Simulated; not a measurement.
# V_F (0) in a 36-atom cell of YOF (R-3m)

Wanted: the geometry of V_F at charge 0 in YOF (R-3m), and the states that it brings. We take a cell of 36 host atoms with 1 F taken out.

Calculated with an electronic-structure code; plane-wave PAW DFT, PBEsol; relaxation and single points of a defect supercell.

Most raw output is cut from this account.

### 1. Starting point

The cell holds 35 atoms: 12 Y, 12 O and 11 F. Its edges and angles: a = 7.548 Å, b = 11.323 Å, c = 6.641 Å, α = 73.5°, β = 73.5°, γ = 60.0°. It derives from YOF (space group R-3m). Nearest the centre at fractional (0.435, 0.623, 0.390): Y30 at 2.42 Å, Y24 at 2.42 Å, Y12 at 2.42 Å, Y8 at 2.42 Å, F35 at 2.58 Å, F17 at 2.58 Å, F29 at 2.58 Å, O27 at 2.70 Å.

Coordinates:

```xyz
35
Lattice="-3.7742 6.5371 0.0000 -11.3226 0.0000 0.0000 -1.8871 1.0895 6.2730" Properties=species:S:1:pos:R:3 pbc="T T T"
Y    -1.8871    1.0895    1.4039
Y    -5.6613    3.2685    4.8691
O    -3.7742    2.1790    5.4236
O    -3.7742    2.1790    0.8494
F    -5.6613    3.2685    2.4492
F    -1.8871    1.0895    3.8238
Y    -5.6613    1.0895    1.4039
Y    -9.4355    3.2685    4.8691
O    -7.5484    2.1790    5.4236
O    -7.5484    2.1790    0.8494
F    -5.6613    1.0895    3.8238
Y    -9.4355    1.0895    1.4039
Y   -13.2096    3.2685    4.8691
O   -11.3226    2.1790    5.4236
O   -11.3226    2.1790    0.8494
F   -13.2096    3.2685    2.4492
F    -9.4355    1.0895    3.8238
Y    -3.7742    4.3581    1.4039
Y    -7.5484    6.5371    4.8691
O    -5.6613    5.4476    5.4236
O    -5.6613    5.4476    0.8494
F    -7.5484    6.5371    2.4492
F    -3.7742    4.3581    3.8238
Y    -7.5484    4.3581    1.4039
Y   -11.3226    6.5371    4.8691
O    -9.4355    5.4476    5.4236
O    -9.4355    5.4476    0.8494
F   -11.3226    6.5371    2.4492
F    -7.5484    4.3581    3.8238
Y   -11.3226    4.3581    1.4039
Y   -15.0967    6.5371    4.8691
O   -13.2096    5.4476    5.4236
O   -13.2096    5.4476    0.8494
F   -15.0967    6.5371    2.4492
F   -11.3226    4.3581    3.8238
```

Screening for the image-charge correction: ε∞ = (3.57, 3.57, 3.31), ε0 = (13.25, 13.25, 12.58), computed on the host (DFPT, PBEsol).

The cell's shortest repeat is 6.6 Å.

The run is spin-polarised, with the moment locked to 1 μB.

### 2. Relaxation, PBEsol

The atoms start from small random displacements. Forces are taken at the zone centre alone. The electron count is odd, so at least one spin is unpaired; this run locks the moment at 1 μB.

q0_M1.relax/input.yaml reads:

```yaml
crystal:
  lattice:
    - [-1.8870926, 3.26854026, 0.0]
    - [-3.7741852, 0.0, 0.0]
    - [-1.8870926, 1.08951342, 6.27299346]
  atoms:
    - { symbol: "Y", position: [0.25873487, 0.25873487, 0.22379538] }
    - { symbol: "Y", position: [0.74126513, 0.74126513, 0.77620462] }
    - { symbol: O, position: [0.378469, 0.378469, 0.86459301] }
    - { symbol: O, position: [0.621531, 0.621531, 0.13540699] }
    - { symbol: F, position: [0.86985517, 0.86985517, 0.3904345] }
    - { symbol: F, position: [0.13014483, 0.13014483, 0.6095655] }
  supercell: [2, 3, 1]
  defects: [{ vacancy: 10 }]
basis:
  ecutwfc: 420
  xc_grid: 2
hamiltonian:
  xc: pbesol
kpoints:
  mp_grid: { grid: [1, 1, 1] }
magnetization:
  spin_polarized: true
  initial_magnetization: 1
  spin_locking: { lock_magnetization: hard }
scf:
  occupations: { method: fixed }
  max_iter: 60
output:
  forces: true
  charged_corrections:
    epsilon: [3.57, 3.57, 3.31]
    static_epsilon: [13.25, 13.25, 12.58]
relax:
  f_tol: 0.02
  max_steps: 80
  random_displacement: { seed: 4112 }
checkpoint:
  write: "../q0_M1.relax.run"
  compress: false
  write_wavefunctions: true
  write_every: 100000
```

The run is started by

```
$ dft run input.yaml --threads 2 --pin off --max-ram 3768MiB --backend cpu --events-out ev --progress --plain --runs-dir out
```

Elapsed: 41 s, on 2 threads of Arm Neoverse V2, shared host; peak memory 0.81 GiB; 80 s of CPU time.

Relaxation path:

| step | energy less that of the first step (eV) | largest force component (eV/Å) |
| --- | --- | --- |
| 1 | 0.0000 | 1.2761 |
| 2 | -0.1945 | 1.4502 |
| 3 | -0.8251 | 0.1048 |
| 4 | -0.7692 | 0.3297 |
| 5 | -0.8350 | 0.0429 |
| 6 | -0.8358 | 0.0207 |
| 7 | -0.8361 | 0.0089 |

Relaxation step 4 was tried and not accepted.

The atoms that moved most (Å, from the sites as typed, ahead of the random displacement, the mean shift of all atoms taken out):

| atom | dx | dy | dz | length |
| --- | --- | --- | --- | --- |
| F35 | 0.058 | -0.028 | -0.033 | 0.072 |
| F17 | 0.010 | 0.049 | -0.021 | 0.054 |
| F29 | -0.034 | -0.034 | -0.015 | 0.050 |
| O10 | -0.035 | 0.012 | 0.012 | 0.039 |
| O27 | -0.004 | -0.027 | 0.024 | 0.036 |
| O32 | 0.015 | 0.011 | -0.028 | 0.033 |
| Y8 | -0.015 | -0.007 | 0.019 | 0.025 |
| O15 | 0.012 | 0.007 | 0.021 | 0.025 |

Final coordinates:

```xyz
35
Lattice="-3.7742 6.5371 0.0000 -11.3226 0.0000 0.0000 -1.8871 1.0895 6.2730" Properties=species:S:1:pos:R:3 pbc="T T T"
Y    -1.8648    1.0990    1.4008
Y    -5.6763    3.2631    4.8690
O    -3.7618    2.1967    5.4229
O    -3.7765    2.1711    0.8512
F    -5.6632    3.2772    2.4403
F    -1.8783    1.0889    3.8184
Y    -5.6476    1.0926    1.4127
Y    -9.4461    3.2639    4.8833
O    -7.5427    2.1772    5.4415
O    -7.5788    2.1932    0.8564
F    -5.6486    1.0982    3.8210
Y    -9.4260    1.0868    1.3979
Y   -13.2128    3.2685    4.8658
O   -11.3227    2.1830    5.4160
O   -11.3062    2.1884    0.8660
F   -13.2140    3.2782    2.4513
F    -9.4206    1.1409    3.7979
Y    -3.7557    4.3594    1.3949
Y    -7.5578    6.5406    4.8657
O    -5.6619    5.4479    5.4054
O    -5.6462    5.4532    0.8450
F    -7.5473    6.5431    2.4478
F    -3.7674    4.3544    3.8182
Y    -7.5224    4.3713    1.3916
Y   -11.3244    6.5371    4.8681
O    -9.4240    5.4700    5.4172
O    -9.4346    5.4228    0.8683
F   -11.3313    6.5411    2.4480
F    -7.5771    4.3264    3.8044
Y   -11.3100    4.3644    1.3956
Y   -15.1112    6.5356    4.8595
O   -13.1896    5.4613    5.3913
O   -13.2057    5.4327    0.8343
F   -15.0932    6.5394    2.4477
F   -11.2601    4.3323    3.7864
```

The largest force component ends at 0.0089 eV/Å, within the tolerance of 0.02 eV/Å. The energy fell by 0.84 eV, counted from the randomly displaced start.

The atoms nearest to the centre after the run:

| atom | distance (Å) |
| --- | --- |
| Y30 | 2.413 |
| Y12 | 2.422 |
| Y8 | 2.434 |
| Y24 | 2.448 |
| F35 | 2.500 |
| F17 | 2.519 |
| F29 | 2.532 |
| O27 | 2.672 |
| O10 | 2.672 |
| O15 | 2.678 |

### 3. Single point on the relaxed structure

The relaxed structure is kept and the sampling changed to a 2×2×2 shifted mesh. This run also reports how far each state near the gap is spread, and the spin density at the nuclei.

The sampling is now a 2×2×2 shifted mesh.

q0_M1.point/input.yaml reads:

```yaml
crystal:
  checkpoint: "../q0_M1.relax.run"
  host: checkpoint
basis:
  ecutwfc: 420
  xc_grid: 2
hamiltonian:
  xc: pbesol
kpoints:
  mp_grid: { grid: [2, 2, 2], shift: [0.5, 0.5, 0.5] }
magnetization:
  spin_polarized: true
  initial_magnetization: 1
  spin_locking: { lock_magnetization: hard }
scf:
  occupations: { method: fermi_dirac, width: 0.01 }
  max_iter: 60
output:
  forces: true
  eigenvalues: true
  charged_corrections:
    epsilon: [3.57, 3.57, 3.31]
    static_epsilon: [13.25, 13.25, 12.58]
    defect_position: [0.434739, 0.623159, 0.391566]
  eigenstates: { localisation: true }
  populations: true
  efg: {}
  band_densities: [{ bands: [v1, v1] }, { bands: [c1, c1] }]
  write_density: true
  write_potential: true
  volumetric_format: npy
  elf: true
checkpoint:
  read: "../q0_M1.relax.run"
  write: "../q0_M1.point.run"
  compress: false
  write_wavefunctions: false
  write_every: 100000
```

The job ended after 82 s (2 threads; peak memory 1.4 GiB; 2.7 min of CPU time).

Under PBEsol at a 2×2×2 shifted mesh the largest force component on this structure is 0.30 eV/Å, so it isn't at rest in these settings.

From eigenstates.tsv, first k-point; energies on the run's zero. The participation number counts the atoms that a state is spread over, of 35; bands count from 0.

| spin | band | energy (eV) | occupation | participation | largest share on | share |
| --- | --- | --- | --- | --- | --- | --- |
| down | 134 | 7.728 | 1.00 | 12.1 | O9 | 0.14 |
| down | 135 | 7.779 | 1.00 | 14.2 | O33 | 0.12 |
| down | 136 | 7.800 | 1.00 | 13.2 | O3 | 0.14 |
| down | 137 | 7.822 | 1.00 | 11.8 | O14 | 0.16 |
| down | 138 | 7.851 | 1.00 | 14.6 | O32 | 0.11 |
| down | 139 | 8.015 | 1.00 | 14.7 | O33 | 0.09 |
| down | 140 | 13.052 | 0.00 | 16.2 | Y12 | 0.11 |
| down | 141 | 13.289 | 0.00 | 29.0 | Y8 | 0.06 |
| down | 142 | 13.666 | 0.00 | 27.9 | Y7 | 0.07 |
| down | 143 | 13.684 | 0.00 | 28.2 | Y2 | 0.06 |
| down | 144 | 13.787 | 0.00 | 27.0 | Y13 | 0.07 |
| up | 135 | 7.769 | 1.00 | 14.2 | O26 | 0.12 |
| up | 136 | 7.792 | 1.00 | 13.4 | O3 | 0.13 |
| up | 137 | 7.813 | 1.00 | 11.3 | O14 | 0.17 |
| up | 138 | 7.839 | 1.00 | 14.5 | O32 | 0.11 |
| up | 139 | 8.005 | 1.00 | 14.7 | O21 | 0.09 |
| up | 140 | 11.886 | 1.00 | 11.5 | Y12 | 0.13 |
| up | 141 | 13.215 | 0.00 | 29.0 | Y8 | 0.05 |
| up | 142 | 13.624 | 0.00 | 27.7 | Y12 | 0.06 |
| up | 143 | 13.649 | 0.00 | 28.2 | Y7 | 0.05 |
| up | 144 | 13.740 | 0.00 | 25.8 | Y2 | 0.07 |
| up | 145 | 13.790 | 0.00 | 26.9 | Y19 | 0.06 |

Under PBEsol at the first k-point of a 2×2×2 shifted mesh, the highest filled state is spin up, spread over 11 of 35 atoms, and the lowest empty one, 1.17 eV above it, is spin down, spread over 16 of 35 atoms.

Löwdin populations of the atoms near the centre, and their excess over far atoms of the same element, which can also hold differences between inequivalent host sites (the log counts sites from 0):

| atom | distance from the centre (Å) | electrons | excess |
| --- | --- | --- | --- |
| Y30 | 2.41 | 9.942 | 0.107 |
| Y12 | 2.42 | 9.945 | 0.110 |
| Y8 | 2.43 | 9.919 | 0.084 |
| Y24 | 2.45 | 9.940 | 0.105 |
| F35 | 2.50 | 7.440 | -0.002 |
| F17 | 2.52 | 7.441 | -0.001 |
| F29 | 2.53 | 7.442 | 0.000 |
| O27 | 2.67 | 6.645 | -0.007 |

The atoms' spheres hold 0.22 of the 1 μB, none over 0.04 μB.

Isotropic hyperfine couplings from the contact spin densities (Fermi contact term with core polarisation, no dipolar part), the largest:

| atom | isotope | distance from the centre (Å) | contact spin density (e/Å³) | A (MHz) |
| --- | --- | --- | --- | --- |
| F35 | 19F | 2.50 | 0.329 | 205.4 |
| F29 | 19F | 2.53 | 0.313 | 195.3 |
| F17 | 19F | 2.52 | 0.305 | 190.1 |
| Y8 | 89Y | 2.43 | 1.25 | -40.7 |
| Y12 | 89Y | 2.42 | 1.02 | -33.1 |
| Y30 | 89Y | 2.41 | 0.987 | -32.2 |
| Y24 | 89Y | 2.45 | 0.901 | -29.4 |
| O10 | 17O | 2.67 | 0.260 | -23.4 |
| O33 | 17O | 4.64 | 0.189 | -17.0 |
| O15 | 17O | 2.68 | 0.169 | -15.1 |

Spin density in the bc plane at fractional x = 0.435, through the centre, with atoms of Y and F within 0.45 Å of it.

Values in e/Å³, 10 rows by 16 columns, each cell a mean:
```
0.000 0.000 0.000 0.000 0.000 0.000 0.000 0.001 0.003 0.001 0.001 0.001 0.000 0.000 0.000 0.000
0.000 0.000 0.000 0.000 0.000 0.000 0.000 0.000 0.002 0.002 0.000 0.000 0.000 0.000 0.000 0.000
0.000 0.000 0.000 0.000 0.000 0.000 0.000 0.001 0.006 0.007 0.002 0.000 0.000 0.000 0.000 0.000
0.000 0.000 0.000 0.000 0.000 0.000 0.000 0.000 0.008 0.019 0.009 0.001 0.000 0.001 0.001 0.000
0.000 0.000 0.000 0.000 0.000 0.000 0.000 0.004 0.024 0.050 0.038 0.011 0.001 0.000 0.000 0.000
0.000 0.000 0.000 0.000 0.000 0.000 0.001 0.008 0.036 0.067 0.067 0.036 0.008 0.001 0.000 0.001
0.000 0.000 0.000 0.000 0.000 0.000 0.000 0.004 0.031 0.067 0.077 0.052 0.013 0.000 0.000 0.000
0.000 0.000 0.000 0.000 0.000 0.000 0.000 0.001 0.008 0.036 0.053 0.038 0.007 0.001 0.000 0.000
0.000 0.000 0.000 0.000 0.000 0.000 0.000 0.001 0.002 0.007 0.019 0.015 0.002 0.002 0.000 0.000
0.000 0.000 0.000 0.000 0.000 0.000 0.000 0.000 0.000 0.001 0.004 0.004 0.001 0.000 0.000 0.000
```
Columns run along b (11.3 Å), rows up along c (6.6 Å). Atoms in or near the plane, at fractional coordinates: Y at (0.25, 0.78), F at (0.29, 0.39), Y at (0.58, 0.78), Y at (0.91, 0.78), F at (0.96, 0.39).

Valence density in the bc plane at fractional x = 0.435, through the centre, with atoms of Y and F within 0.45 Å of it. It is the smooth field of the valence electrons, not physical close to the nuclei.

Ten steps, logarithmic in the rise over the least value, from '_' (0 e/Å³) to '@' (12 e/Å³), each cell a mean:
```
________....::....____________..::::....____________..::::..____
________..::----::..__________::--==--::__________..::------..__
________::==****++--..______..--++****==::________..--++**++==..
........::++**##**++::........--++####**==..........==**####++--
::..::..::==**####++--..::::..::++**##**==::..::....--**####**==
::::--::::::==****==--::----::::--++**++==::::----::::==++**++--
..::----::..::------::::------::..::----::..::----::..::------::
....::::::......::::....::----::..............::--::......::::..
..........__..::====::..........______________..........::====--
==..________::==##%%**--..____________________________..--**%%##
**--..______::++%%@@%%++::____________________________..==##@@@@
**--..______..==##@@%%++::..__________________________..--**%%@@
==::..........::==**++==::..........__________............--++**
::....::::::::....::::::....::::::::..________....::::::....::::
____..::------::..________..::------..________..::------::..____
____..::--==--::..________..::====--::..________..--====--..____
______..::----::..__________::--==--::..________..::------..____
________..::::::..__________..::::::::..__________..::::::..____
```
Columns run along b (11.3 Å), rows up along c (6.6 Å). Atoms in or near the plane, at fractional coordinates: Y at (0.25, 0.78), F at (0.29, 0.39), Y at (0.58, 0.78), Y at (0.91, 0.78), F at (0.96, 0.39).

(Continued in part 2 of 2.)

[Logs are printed without paths, hosts, clocks, repeated set-up lines and the standing remarks that a program may print on its own settings, such as how far it seeks lower states.]

[Hosts, paths, dates, database ids (printed as entryN), source tags and the programs' standing remarks are cut or masked in the printed files.]

[A defect's name tells the site on which it was built; relaxed atoms can leave that site.]

[For some hosts the program warned that the k-mesh of the response run may be too coarse for force constants and the static dielectric constant; such warnings are not shown here.]
